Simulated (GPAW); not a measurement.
**BaF2 (Frankdicksonite): optical spectrum from first principles**

Aim: the dielectric function of BaF2 (Frankdicksonite), and the optical constants that follow from it.

Program: GPAW 26.7.0. Level of theory: DFT, LDA, plane-wave PAW (GPAW data sets), scalar-relativistic, RPA, optical limit. Results are calculated unless marked as measured.

**1. The starting structure**

It takes space group Fm-3m (No. 225, cubic). The conventional cell has a = 6.200 Å, b = 6.200 Å, c = 6.200 Å, α = 90.00°, β = 90.00°, γ = 90.00°. Ba has 8 F at 2.68 Å nearest. Nearest to F lie 4 Ba at 2.68 Å. Farther neighbours and most contacts between anions are not listed.

As a file:

```cif
data_structure
_symmetry_space_group_name_H-M 'P 1'
_symmetry_Int_Tables_number 1
_cell_length_a 4.3841
_cell_length_b 4.3841
_cell_length_c 4.3841
_cell_angle_alpha 60.000
_cell_angle_beta 60.000
_cell_angle_gamma 60.000
_cell_volume 59.58
loop_
_atom_site_label
_atom_site_type_symbol
_atom_site_fract_x
_atom_site_fract_y
_atom_site_fract_z
_atom_site_occupancy
Ba1 Ba 0.00000 0.00000 0.00000 1
F2 F 0.75000 0.75000 0.75000 1
F3 F 0.25000 0.25000 0.25000 1
```

**2. Ground state**

First the ground state: is it a metal or has it a gap?

This step: DFT, LDA, plane-wave PAW (GPAW data sets), scalar-relativistic, ground state (GPAW 26.7.0).

Input file gs.py:

```python
from ase import Atoms
from ase.dft.bandgap import bandgap
from gpaw import GPAW, PW, FermiDirac

atoms = Atoms(['Ba', 'F', 'F'],
              cell=[[0.000000000000, 3.100050000000, 3.100050000000],
                    [3.100050000000, 0.000000000000, 3.100050000000],
                    [3.100050000000, 3.100050000000, 0.000000000000]],
              scaled_positions=[[0.000000000000, 0.000000000000, 0.000000000000],
                                [0.750000000000, 0.750000000000, 0.750000000000],
                                [0.250000000000, 0.250000000000, 0.250000000000]],
              pbc=[True, True, True])
atoms.calc = GPAW(mode=PW(500), xc='LDA', kpts={'size': (6, 6, 6), 'gamma': True},
                  occupations=FermiDirac(0.05), maxiter=150, txt='gs.txt')
print('energy (eV)', atoms.get_potential_energy())
print('Fermi level (eV)', atoms.calc.get_fermi_level())
print('valence electrons', atoms.calc.get_number_of_electrons())
print('gap (eV)', bandgap(atoms.calc, output=None)[0])
print('direct gap (eV)', bandgap(atoms.calc, direct=True, output=None)[0])
atoms.calc.write('gs.gpw')
```

Run with:

```
OMP_NUM_THREADS=1 python gs.py
```

Numbers of over 12 decimals in the logs are rounded to 6 here.

The log of the run:

```text
__  _  _
 | _ |_)|_||  |
 |__||  | ||/\| - 26.7.0

Versions:
  Python: 3.12.14
  ASE:    3.29.0
  Numpy:  2.5.5
  Scipy:  1.18.1
  Libxc:  7.0.0

Input parameters:
  mode=PW(ecut=500.0),
  kpts=MonkhorstPack(size=(6, 6, 6), gamma=True),
  maxiter=150,
  occupations=Occupations(name='fermi-dirac', width=0.05, fixmagmom=False),
  xc=XC(name='LDA')

Diagonalizing LCAO Hamiltonian
Converting LCAO to pw mode

                     F

            F

       Ba

Atoms  # Å, Bohr magnetons
|   | symbol |        x |        y |        z |    initial magnetic moments |
| 0 |     Ba | 0.000000 | 0.000000 | 0.000000 | ( 0.0000,  0.0000,  0.0000) |
| 1 |      F | 4.650075 | 4.650075 | 4.650075 | ( 0.0000,  0.0000,  0.0000) |
| 2 |      F | 1.550025 | 1.550025 | 1.550025 | ( 0.0000,  0.0000,  0.0000) |

Unit cell  # Å
| periodic |        x |        y |        z |  lengths |    angles |
|      yes | 0.000000 | 3.100050 | 3.100050 | 4.384133 | 60.000000 |
|      yes | 3.100050 | 0.000000 | 3.100050 | 4.384133 | 60.000000 |
|      yes | 3.100050 | 3.100050 | 0.000000 | 4.384133 | 60.000000 |

Number of symmetries: 48
Symmetry operations  # r_c * U_cc + t_c -> r_c
|    | kind |            matrix            |
|  0 |  σ   |  1, 0, 0,  1, 0,-1,  1,-1, 0 |
|  1 |  C2  |  1, 0, 0,  1,-1, 0,  1, 0,-1 |
|  2 |  E   |  1, 0, 0,  0, 1, 0,  0, 0, 1 |
|  3 |  σ   |  1, 0, 0,  0, 0, 1,  0, 1, 0 |
|  4 |  C4  |  1, 0,-1,  1, 0, 0,  1,-1, 0 |
|  5 |  S6  |  1, 0,-1,  1,-1, 0,  1, 0, 0 |
|  6 |  σ   |  1, 0,-1,  0, 1,-1,  0, 0,-1 |
|  7 |  C3  |  1, 0,-1,  0, 0,-1,  0, 1,-1 |
|  8 |  S6  |  1,-1, 0,  1, 0, 0,  1, 0,-1 |
|  9 |  C4  |  1,-1, 0,  1, 0,-1,  1, 0, 0 |
| 10 |  C3  |  1,-1, 0,  0,-1, 1,  0,-1, 0 |
| 11 |  σ   |  1,-1, 0,  0,-1, 0,  0,-1, 1 |
| 12 |  σ   |  0, 1, 0,  1, 0, 0,  0, 0, 1 |
| 13 |  C4  |  0, 1, 0,  0, 1,-1, -1, 1, 0 |
| 14 |  C3  |  0, 1, 0,  0, 0, 1,  1, 0, 0 |
| 15 |  S6  |  0, 1, 0, -1, 1, 0,  0, 1,-1 |
| 16 |  C2  |  0, 1,-1,  1, 0,-1,  0, 0,-1 |
| 17 |  σ   |  0, 1,-1,  0, 1, 0, -1, 1, 0 |
| 18 |  S4  |  0, 1,-1,  0, 0,-1,  1, 0,-1 |
| 19 |  C4  |  0, 1,-1, -1, 1, 0,  0, 1, 0 |
| 20 |  C3  |  0, 0, 1,  1, 0, 0,  0, 1, 0 |
| 21 |  σ   |  0, 0, 1,  0, 1, 0,  1, 0, 0 |
| 22 |  S6  |  0, 0, 1,  0,-1, 1, -1, 0, 1 |
| 23 |  C4  |  0, 0, 1, -1, 0, 1,  0,-1, 1 |
| 24 |  S4  |  0, 0,-1,  1, 0,-1,  0, 1,-1 |
| 25 |  C3  |  0, 0,-1,  0, 1,-1,  1, 0,-1 |
| 26 |  C2  |  0, 0,-1,  0,-1, 0, -1, 0, 0 |
| 27 |  S6  |  0, 0,-1, -1, 0, 0,  0,-1, 0 |
| 28 |  S4  |  0,-1, 1,  1,-1, 0,  0,-1, 0 |
| 29 |  C4  |  0,-1, 1,  0, 0, 1, -1, 0, 1 |
| 30 |  C2  |  0,-1, 1,  0,-1, 0,  1,-1, 0 |
| 31 |  σ   |  0,-1, 1, -1, 0, 1,  0, 0, 1 |
| 32 |  C3  |  0,-1, 0,  1,-1, 0,  0,-1, 1 |
| 33 |  S6  |  0,-1, 0,  0, 0,-1, -1, 0, 0 |
| 34 |  S4  |  0,-1, 0,  0,-1, 1,  1,-1, 0 |
| 35 |  C2  |  0,-1, 0, -1, 0, 0,  0, 0,-1 |
| 36 |  C2  | -1, 1, 0,  0, 1, 0,  0, 1,-1 |
| 37 |  S6  | -1, 1, 0,  0, 1,-1,  0, 1, 0 |
| 38 |  S4  | -1, 1, 0, -1, 0, 1, -1, 0, 0 |
| 39 |  C3  | -1, 1, 0, -1, 0, 0, -1, 0, 1 |
| 40 |  S6  | -1, 0, 1,  0, 0, 1,  0,-1, 1 |
| 41 |  C2  | -1, 0, 1,  0,-1, 1,  0, 0, 1 |
| 42 |  C3  | -1, 0, 1, -1, 1, 0, -1, 0, 0 |
| 43 |  S4  | -1, 0, 1, -1, 0, 0, -1, 1, 0 |
| 44 |  C2  | -1, 0, 0,  0, 0,-1,  0,-1, 0 |
| 45 |  i   | -1, 0, 0,  0,-1, 0,  0, 0,-1 |
| 46 |  σ   | -1, 0, 0, -1, 1, 0, -1, 0, 1 |
| 47 |  C2  | -1, 0, 0, -1, 0, 1, -1, 1, 0 |

BZ-sampling:
  Number of BZ points: 216
  Number of IBZ points: 16

  Monkhorst-Pack size: [6, 6, 6]
  Monkhorst-Pack shift: [0.083333, 0.083333, 0.083333]

K-points  # in reciprocal-cell coordinates
|     |                                coordinates |     weight |
|   0 | (  0.00000000,   0.00000000,   0.00000000) | 0.00462963 |
|   1 | (  0.16666667,   0.16666667,   0.00000000) | 0.02777778 |
|   2 | (  0.16666667,   0.16666667,   0.16666667) | 0.03703704 |
|   3 | (  0.33333333,   0.16666667,   0.16666667) | 0.05555556 |
|   4 | (  0.33333333,   0.33333333,  -0.33333333) | 0.05555556 |
|   5 | (  0.33333333,   0.33333333,   0.00000000) | 0.02777778 |
|   6 | (  0.33333333,   0.33333333,   0.16666667) | 0.11111111 |
|   7 | (  0.33333333,   0.33333333,   0.33333333) | 0.03703704 |
|   8 | (  0.50000000,   0.33333333,  -0.33333333) | 0.11111111 |
|   9 | (  0.50000000,   0.33333333,  -0.16666667) | 0.05555556 |
| ... |                                            |            |
|  15 | (  0.50000000,   0.50000000,   0.50000000) | 0.01851852 |

Plane wave coefficients: 1527
Cutoff: 500.0 eV

Spin-components: 1 (collinear spins)
Bands:           13
Projectors:      16
Spin-degeneracy: 2
Datatype:        complex128

Parallelization:
  kpt:    1
  domain: 1
  band:   1

Density:
  Valence electrons: 24.0
  Components: 1
  Grid points: [24 24 24]
  Charge: 0.0  # |e|

Potential:
  Grid points: [24 24 24]

species:
  Ba:
    name:    Barium
    id:
    Z:       56.0
    valence: 10
    core:    46
    charge:  0.0  # [|e|]
    compensation charges:
      type: gauss
      rc: 0.37  # [Å]
      lmax: 2
    cutoffs:
      filter: 2.06  # [Å]
      core: 2.33  # [Å]
    projectors
    | kind |    occ | energy [eV] | rcut [Å] |
    |   5s |  2.000 |     -33.774 |    1.164 |
    |   6s |  2.000 |      -3.346 |    1.164 |
    |   5p |  6.000 |     -18.813 |    1.164 |
    |    p |        |       0.000 |    1.164 |
    |    d |        |       0.000 |    1.164 |
    |    d |        |      27.211 |    1.164 |

    Using partial waves for Ba as LCAO basis

  F:
    name:    Fluorine
    id:
    Z:       9.0
    valence: 7
    core:    2
    charge:  0.0  # [|e|]
    compensation charges:
      type: gauss
      rc: 0.20  # [Å]
      lmax: 2
    cutoffs:
      filter: 1.14  # [Å]
      core: 0.74  # [Å]
    projectors
    | kind |    occ | energy [eV] | rcut [Å] |
    |   2s |  2.000 |     -29.647 |    0.635 |
    |   2p |  5.000 |     -11.293 |    0.635 |
    |    s |        |      -2.435 |    0.635 |
    |    p |        |      15.918 |    0.635 |
    |    d |        |       0.000 |    0.635 |

    Using partial waves for F as LCAO basis

Reference energy: -226505.691137  # eV

eigensolver:
  PPCG
  Converge bands: occupied
  niter=2

density mixing:
  MSR1-Mixer
  Pratt-step length: 0.05
  Maximum mixing coefficient: 0.75
  Old densities: 10
  SVD Regularization: 0.005
  Good broyden scale: 1.0
  Trust region scale: 1.0
  Backstep threshold: 4.0
  History deletion threshold: 6.0
  Fourier metric: weight=20.0, sigma=0.015

occupation numbers:
  Fermi-Dirac:
    width: 0.0500  # eV

poisson solver:
  ecut: 4000.0  # eV

xc functional:
  name: None

convergence criteria:
- Maximum [total energy] change in last 3 cyles: 0.0005 eV / valence electron
- Maximum integral of absolute [dens]ity change: 0.0001 electrons / valence electron
- Maximum integral of absolute [eigenst]ate change: 4e-08 eV^2 / valence electron
maximum number of iterations: 150

SCF iterations
|iter     |      energy | eigst |  dens |
|iter:   1||  -19.208281 | -0.31 |       |
|iter:   2||  -18.988753 | -1.77 | -1.13 |
|iter:   3||  -18.324771 | -0.50 | -1.17 |
|iter:   4||  -18.310833 | -2.61 | -1.53 |
|iter:   5||  -18.309091 | -3.28 | -1.84 |
|iter:   6||  -18.309219c| -4.72 | -2.79 |
|iter:   7||  -18.309227c| -5.96 | -3.30 |
|iter:   8||  -18.309228c| -7.24 | -4.11c|
|iter:   9||  -18.309228c| -7.88c| -5.02c|

Converged in 9 steps
SCF loop duration: 6.177 s (0.686 s/step)
Energy contributions relative to reference atoms: (reference = -226505.691137)

Energy contributions:
  Kinetic:          15.140463
  Coulomb:         -14.958832
  Zero:              0.397753
  External:          0.000000
  Xc:              -18.888612
  Entropy:          -0.000000
  Spinorbit:         0.000000
  ----------------------------
  Free energy:     -18.309228
  Extrapolated:    -18.309228

dipole moment: (-37.407402, -37.407402, -37.407402)  # |e|*Ang

Fermi level: 3.683
Eigenvalues  # (at kpt = [0.000, 0.000, 0.000])
| band index |      eig [eV] | occ [0-2] |
|          0 |       -21.534 |     2.000 |
|        ... |               |           |
|          4 |        -6.362 |     2.000 |
|          5 |        -6.362 |     2.000 |
|          6 |        -0.117 |     2.000 |
|          7 |        -0.117 |     2.000 |
|          8 |        -0.117 |     2.000 |
|          9 |         1.332 |     2.000 |
|         10 |         1.332 |     2.000 |
|         11 |         1.332 |     2.000 |
|         12 |         7.823 |     0.000 |

Gap: 6.420 eV
Transition (v -> c):
  (s=0, k=3, n=11, [0.33, 0.17, 0.17]) -> (s=0, k=0, n=12, [0.00, 0.00, 0.00])
Direct/indirect transitions are different
Direct gap: 6.491 eV
Transition at: (s=0, k=0, n=11, [0.00, 0.00, 0.00])

--- standard output ---
energy (eV) -18.309228
Fermi level (eV) 3.682884
valence electrons 24.0
gap (eV) 6.420405
direct gap (eV) 6.490908
```

Run time: 8 s. Hardware: 1 thread of Arm Neoverse V1, shared host; peak memory 0.14 GiB.

Numbers from this step:

- energy: -18.31 eV
- Fermi energy: 3.683 eV
- gap on the k-mesh: 6.420 eV
- direct gap on the mesh: 6.491 eV
- electrons: 24

There is a gap, 6.42 eV on this mesh (points off the mesh can give less), so no carriers' term is needed.

**3. Bands for the response**

At the fixed density, many empty bands are solved on the mesh of the response, since the spectrum sums over them.

This step: DFT, LDA, plane-wave PAW (GPAW data sets), scalar-relativistic, bands at fixed density (GPAW 26.7.0).

Input file nscf.py:

```python
from ase.dft.bandgap import bandgap
from gpaw import GPAW, FermiDirac

calc = GPAW('gs.gpw').fixed_density(kpts={'size': (8, 8, 8), 'gamma': True}, nbands=47, convergence={'bands': 41},
                                    occupations=FermiDirac(0.001), txt='nscf.txt')
print('gap (eV)', bandgap(calc, output=None)[0])
print('direct gap (eV)', bandgap(calc, direct=True, output=None)[0])
print('top band over the Fermi level (eV)', min(calc.get_eigenvalues(kpt=k)[40] for k in range(len(calc.get_ibz_k_points()))) - calc.get_fermi_level())
calc.write('full.gpw', mode='all')
```

Run with:

```
OMP_NUM_THREADS=1 python nscf.py
```

The log of the run:

```text
Diagonalizing LCAO Hamiltonian
Converting LCAO to pw mode
convergence criteria:
- Maximum integral of absolute [eigenst]ate change: 4e-08 eV^2 / valence electron
maximum number of iterations: 150

SCF iterations
|iter     |      energy | eigst |  dens |
|iter:   1||             | +3.54 |       |
|iter:   2||             | +2.24 |       |
|iter:   3||             | +1.32 |       |
|iter:   4||             | +0.27 |       |
|iter:   5||             | -0.77 |       |
|iter:   6||             | -1.65 |       |
|iter:   7||             | -2.51 |       |
|iter:   8||             | -3.40 |       |
|iter:   9||             | -4.27 |       |
|iter:  10||             | -5.15 |       |
|iter:  11||             | -5.97 |       |
|iter:  12||             | -6.78 |       |
|iter:  13||             | -7.37 |       |
|iter:  14||             | -7.86c|       |
SCF steps: 14
  __  _  _
 | _ |_)|_||  |
 |__||  | ||/\| - 26.7.0

Versions:
  Python: 3.12.14
  ASE:    3.29.0
  Numpy:  2.5.5
  Scipy:  1.18.1
  Libxc:  7.0.0

Input parameters:
  mode=PW(ecut=500.0),
  convergence={'bands': 41},
  gpts=array([24, 24, 24]),
  kpts=MonkhorstPack(size=(8, 8, 8), gamma=True),
  maxiter=150,
  nbands=47,
  occupations=Occupations(name='fermi-dirac', width=0.001, fixmagmom=False),
  parallel={},
  xc=XC(name='LDA')

--- standard output ---
gap (eV) 6.404420
direct gap (eV) 6.490908
top band over the Fermi level (eV) 31.780598
```

It took 58 s on 1 thread; peak memory 0.19 GiB.

Read-outs, printed or worked out from the files:

- gap on the k-mesh: 6.404 eV

(Part 1 of 2 ends here.)

[Machine, clock and banner lines and Python warnings are left out of the logs.]

[Logs are printed without paths, hosts, clocks, repeated set-up lines and the standing remarks that a program may print on its own settings, such as how far it seeks lower states.]

[Hosts, paths, dates, database ids (printed as entryN), source tags and the programs' standing remarks are cut or masked in the printed files.]
